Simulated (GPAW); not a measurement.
Two runs on CuI (Marshite).

The database entry behind the starting cell differs from later determinations by our own check (about 0.15 % long (mineral sample)), so it need not match the best structure at ambient conditions.

```cif
data_structure
_symmetry_space_group_name_H-M 'P 1'
_symmetry_Int_Tables_number 1
_cell_length_a 4.2872
_cell_length_b 4.2872
_cell_length_c 4.2872
_cell_angle_alpha 60.000
_cell_angle_beta 60.000
_cell_angle_gamma 60.000
_cell_volume 55.72
loop_
_atom_site_label
_atom_site_type_symbol
_atom_site_fract_x
_atom_site_fract_y
_atom_site_fract_z
_atom_site_occupancy
Cu1 Cu 0.25000 0.25000 0.25000 1
I2 I 0.00000 0.00000 0.00000 1
```

The cell and positions come from the Crystallography Open Database and are kept as given unless a step says otherwise. Spin-orbit coupling is left out unless a run names it.

The first (GPAW, G0W0 on PBE, PAW, 4×4×4 mesh, 232 bands, screening to 150 eV, Godby-Needs plasmon pole) moved the gap on the mesh from 1.14 eV to 2.03 eV.

Q: What gap does the second give (GPAW, G0W0 with rALDA vertex on PBE, PAW, 4×4×4 mesh, 108 bands, screening to 90 eV, Godby-Needs plasmon pole)?

2.46 eV, that is +0.43 eV from the first. 

These stock PAW sets were not made for GW; the filled d or f shell of I lies in the frozen core, which bears on start and correction.

In the G0W0 with rALDA vertex run levels were corrected at 1 k point alone, so a gap called «on the mesh» is the least over those, and an edge elsewhere would be missed.

Wall times in the study that this comes from, which may hold more runs than are used here (GPAW, PBE, CuI, 2 atoms, k-mesh 4×4×4, cutoff 600 eV), all on 8 MPI ranks of Intel Xeon Platinum 8488C (Sapphire Rapids), shared host:

| run | bands | screening cutoff | frequencies | wall time |
| --- | --- | --- | --- | --- |
| states at fixed density | 242 | – | – | 8.2 s |
| GW | 232 | 150 eV | plasmon pole | 5 min |
| GW | 108 | 90 eV | plasmon pole | 54 s |

Each time is that of one step. Some steps read the files of earlier runs, which need not all be listed here.

[Paths, hosts, dates, memory and timing lines, banners, echoed tables and standing remarks are left out of the program output.]

[Logs are printed without paths, hosts, clocks, repeated set-up lines and the standing remarks that a program may print on its own settings, such as how far it seeks lower states.]

[Runs of the session that timed out or met a known fault of the program may be left out.]

[Hosts, paths, dates, database ids (printed as entryN), source tags and the programs' standing remarks are cut or masked in the printed files.]
